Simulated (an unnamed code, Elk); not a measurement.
# Energy-loss spectra of BiAs (model structure) at finite momentum

What would EELS show for BiAs (model structure) at finite q? The structure is a model built here, which may or may not match a known phase. It was built so: All Sb replaced by Bi in the R-3m structure of SbAs. The cell is first relaxed with the unnamed code.

Method: DFT, PBE, all-electron APW+lo, Dirac cores, scalar-relativistic bands, RPA, finite momentum transfer, in Elk 11.2.3 (patched build).

**1. Starting point**

The structure is trigonal, space group R-3m (No. 166). Conventional cell: a = 4.152 Å, b = 4.152 Å, c = 11.177 Å, α = 90.00°, β = 90.00°, γ = 120.00°. Nearest to Bi lie 6 As at 3.04 Å. Nearest to As lie 6 Bi at 3.04 Å. All Sb replaced by Bi in the R-3m structure of SbAs. Farther neighbours are not listed.

**2. Relaxation**

Spectra hang on bond lengths, so the cell is first brought to its minimum.

This step: DFT, PBE, plane-wave PAW, default files, scalar-relativistic, relaxation (unnamed code).

input.yaml

```yaml
crystal:
  lattice:
    - [2.0759409905, 1.1985450897, 3.7257438]
    - [-2.0759409905, 1.1985450897, 3.7257438]
    - [0.0, -2.3970901794, 3.7257438]
  atoms:
    - { symbol: Bi, position: [0.5, 0.5, 0.5] }
    - { symbol: As, position: [0.0, 0.0, 0.0] }
kpoints:
  mp_grid: { grid: [7, 7, 7] }
scf:
  occupations: { method: fermi_dirac, width: 0.05 }
hamiltonian:
  xc: pbe
output:
  forces: true
  stress: true
relax:
  f_tol: 0.02
  max_steps: 50
  cell: {}
```

The run is started by

```bash
$ dft run input.yaml --threads 4 --pin off --max-ram 8192MiB --backend cpu --events-out ev --progress --plain --runs-dir out
```

Numbers of over 12 decimals in the logs are rounded to 6 here.

Output:

```text
Engine: dft, aarch64-unknown-linux-gnu
Pseudopotentials: kind: paw
Pseudopotential: Bi, paw, valence charge 15, recommended cutoff 420 eV (normal), Bi.paw
Pseudopotential: As, paw, valence charge 15, recommended cutoff 420 eV (normal), As.paw
Functional definition: PBE
  parameter kappa = 0.804
  parameter beta = 0.066725
  exchange = pbe_x(kappa = kappa, mu = beta*pi^2/3)
[...]
--- Relaxed structure (5 steps of the walk, 5 accepted, 1 SCFs on fresh bases) ---
  F+E_penalty+E_count = -17252.66995847 eV   max|allowed force component| = 2.314e-29 eV/Å   (the final SCF, on the basis selected at the relaxed cell)
  cell:  # Å, volume = 54.8336 Å³
    - [2.132004, 1.230913, 3.482409]
    - [-2.132004, 1.230913, 3.482409]
    - [0, -2.461827, 3.482409]
  atoms:
    - { symbol: Bi, position: [0.500000, 0.500000, 0.500000] }
    - { symbol: As, position: [0, 0, 0] }
[key lines of the parts left out:]
SCF converged after 6 iterations
Free energy (F): -17252.669958 eV
Fermi energy:    10.438794 eV
P = ⅓ Tr σ = -0.0002 GPa (-0.002 kbar)
```

It took 4 s on 4 threads of Arm Neoverse V1, shared host; peak memory 0.39 GiB; 14 s of CPU time.

The steps of the relaxation:

| step | energy less that of the first step (eV) | largest force component (eV/Å) | pressure (GPa) | volume (Å³) |
| --- | --- | --- | --- | --- |
| 1 | 0.0000 | 0.0000 | -1.04 | 55.62 |
| 2 | -0.0494 | 0.0000 | 0.52 | 54.38 |
| 3 | -0.0512 | 0.0000 | -0.12 | 54.94 |
| 4 | -0.0565 | 0.0000 | 0.00 | 54.84 |
| 5 | -0.0566 | 0.0000 | 0.00 | 54.83 |
| 6* | -0.0565 | 0.0000 | 0.00 | 54.83 |

Relaxation steps marked * repeat the geometry before them on a plane-wave basis chosen anew for their cell, so energy and pressure can jump there.

Forces are held to the 12 operations that the run works with; a distortion that breaks them can't arise in this run.

| cell as run | before | after | change |
| --- | --- | --- | --- |
| a (Å) | 4.430 | 4.265 | -3.7 % |
| b (Å) | 4.430 | 4.265 | -3.7 % |
| c (Å) | 4.430 | 4.265 | -3.7 % |
| α (°) | 55.88 | 59.99 | +7.3 % |
| β (°) | 55.88 | 59.99 | +7.3 % |
| γ (°) | 55.88 | 59.99 | +7.3 % |
| volume (Å³/atom) | 27.81 | 27.42 | -1.4 % |

The relaxed structure:

```
Bi As
1.0
     2.13200    1.23091    3.48241
    -2.13200    1.23091    3.48241
     0.00000   -2.46183    3.48241
Bi As
1 1
Direct
  0.50000 0.50000 0.50000
  0.00000 0.00000 0.00000
```

The relaxation ends with a pressure of 0.00 GPa.

**3. Ground state**

First the ground state: is it a metal or has it a gap?

This step: DFT, PBE, all-electron APW+lo, Dirac cores, scalar-relativistic bands, ground state (Elk 11.2.3 (patched build)).

elk.in

```
tasks
  0
  120

xctype
  20

nempty
  14

lorbcnd
  .true.

rgkmax
  7.0

swidth
  0.0018375

maxscl
  100

epsengy
  1e-05

sppath
  './'

avec
  4.029236207518 2.326280609039 6.579715174377
  -4.029236207518 2.326280609039 6.579715174377
  0.000000000000 -4.652561218078 6.579715174377

atoms
  2
  'Bi.in'
  1
  0.500000000000 0.500000000000 0.500000000000   0.000 0.000 0.000
  'As.in'
  1
  1.000000000000 1.000000000000 1.000000000000   0.000 0.000 0.000

ngridk
  10 10 10
```

The run is started by

```bash
$ OMP_NUM_THREADS=4 elk
```

Output:

```text
┌─────────────────────────┐
│ Elk code version 11.2.3 │
└─────────────────────────┘

All units are atomic (Hartree, Bohr, etc.)

┌─────────────────────────────────────────────────┐
│ Ground-state run starting from atomic densities │
└─────────────────────────────────────────────────┘

Lattice vectors :
   4.029236208       2.326280609       6.579715174
  -4.029236208       2.326280609       6.579715174
   0.000000000      -4.652561218       6.579715174

Reciprocal lattice vectors :
  0.7796993008      0.4501596012      0.3183109066
[...]
species : 1 (Bi)
   atom 1                    :    81.08218145     (  0.6682668217E-03)
  species : 2 (As)
   atom 1                    :    31.38482469     (  0.1411225326E-03)
 total in muffin-tins        :    112.4670061
 total calculated charge     :    115.9988690
 total charge                :    116.0000000
 error                       :   0.1131047239E-02

┌──────────────────────────────┐
│ Self-consistent loop stopped │
└──────────────────────────────┘

Warning : core states of species 1 leak from the muffin-tin :   0.6682668217E-03

Warning : core states of species 2 leak from the muffin-tin :   0.1411225326E-03

Wrote STATE.OUT
[key lines of the parts left out:]
total energy                :     -23842.647566186
```

This step gave:

| Quantity | Value |
| --- | --- |
| total energy | -23843 Ha |
| Fermi energy | 6.118 eV |
| DOS at the Fermi level | 0.3127 states/eV/cell |

There are states at the Fermi level within the smearing, so the occupations stay smeared.

**4. Loss at finite momentum**

At finite momentum transfer the loss function −Im 1/ε shows plasmons and single-particle transitions.

This step: DFT, PBE, all-electron APW+lo, Dirac cores, scalar-relativistic bands, RPA, finite momentum transfer (Elk 11.2.3 (patched build)).

elk.in: that of step 3 with these lines changed.

```diff
@@ -1,4 +1,12 @@
 tasks
-  0
-  120
+  320
+
+fxctype
+  1
+
+gmaxrf
+  2.2
+
+vecql
+  0.200000000000 0.000000000000 0.000000000000
 
@@ -17,9 +25,7 @@
 swidth
-  0.0018375
+  0.0073499
 
-maxscl
-  100
-
-epsengy
-  1e-05
+wplot
+  400 100 0
+  0.0 1.10248
```

The run is started by

```bash
$ OMP_NUM_THREADS=4 elk
```

Output:

```text
┌─────────────────────────────────┐
│ Elk code version 11.2.3 started │
└─────────────────────────────────┘

Info(readinput): the functional depends on the density's gradient
 muffin-tin radial points multiplied by    2.00000
 (not where nrmtscf is given)

┌────────────────────┐
│ Current task : 320 │
└────────────────────┘

Info(findsymcrys): atomic basis shift (lattice) :
  0.5000000000      0.5000000000      0.5000000000
See GEOMETRY.OUT for new atomic positions

Info(tddftlr):
 Dielectric tensor written to EPSILON_TDDFT.OUT
 Inverse written to EPSINV_TDDFT.OUT
 q-vector (lattice coordinates) :
  0.2000000000       0.000000000       0.000000000
 q-vector length :   0.1909865440

┌──────────────────┐
│ Elk code stopped │
└──────────────────┘
```

Read-outs, printed or worked out from the files:

| Quantity | Value |
| --- | --- |
| centre of weight of the strongest loss peak in the window | 16.36 eV |

The loss function −Im 1/ε(q,E), q = 0.36 Å⁻¹ has structure finer than the step of the table below, so its rows give means over 1 eV, whole bins alone (the curve runs from 0.075 to 29.9 eV). Peaks (eV: height): 15.5: 2.42, 18.0: 2.22.

|q| = 0.36 Å⁻¹. The momentum lies along (0.82, 0.47, 0.33); shown as far as the bands summed reach, 30 eV; sum at mesh points, not converged in k. The loss function −Im 1/ε(q,E), q = 0.36 Å⁻¹ by energy loss; means over each step:

| energy loss (eV) | loss function −Im 1/ε(q,E), q = 0.36 Å⁻¹ |
| --- | --- |
| 1 | 0.00563 |
| 2 | 0.0160 |
| 3 | 0.0246 |
| 4 | 0.0254 |
| 5 | 0.0573 |
| 6 | 0.170 |
| 7 | 0.340 |
| 8 | 0.423 |
| 9 | 0.375 |
| 10 | 0.398 |
| 11 | 0.542 |
| 12 | 0.781 |
| 13 | 1.10 |
| 14 | 1.50 |
| 15 | 2.12 |
| 16 | 2.21 |
| 17 | 1.91 |
| 18 | 2.02 |
| 19 | 1.39 |
| 20 | 0.897 |
| 21 | 0.579 |
| 22 | 0.409 |
| 23 | 0.385 |
| 24 | 0.477 |
| 25 | 0.400 |
| 26 | 0.372 |
| 27 | 0.388 |
| 28 | 0.361 |
| 29 | 0.297 |

**5. Results**

| Item | Value |
| --- | --- |
| centre of weight of the strongest loss peak in the window (loss at finite momentum, q = 0.36 per Å) | 16.4 eV |

**Reading.** At q = 0.36 Å⁻¹ the loss function has distinct maxima near 8.3 eV, 15.5 eV, 18.0 eV and 23.6 eV. Heights and fine structure depend on the k-mesh and the broadening typed. Spin-orbit coupling is left out although heavy atoms are present. The window ends at 30 eV, and stronger loss can lie above it. 

[Machine, clock and banner lines and Python warnings are left out of the logs.]

[Logs are printed without paths, hosts, clocks, repeated set-up lines and the standing remarks that a program may print on its own settings, such as how far it seeks lower states.]

[Hosts, paths, dates, database ids (printed as entryN), source tags and the programs' standing remarks are cut or masked in the printed files.]
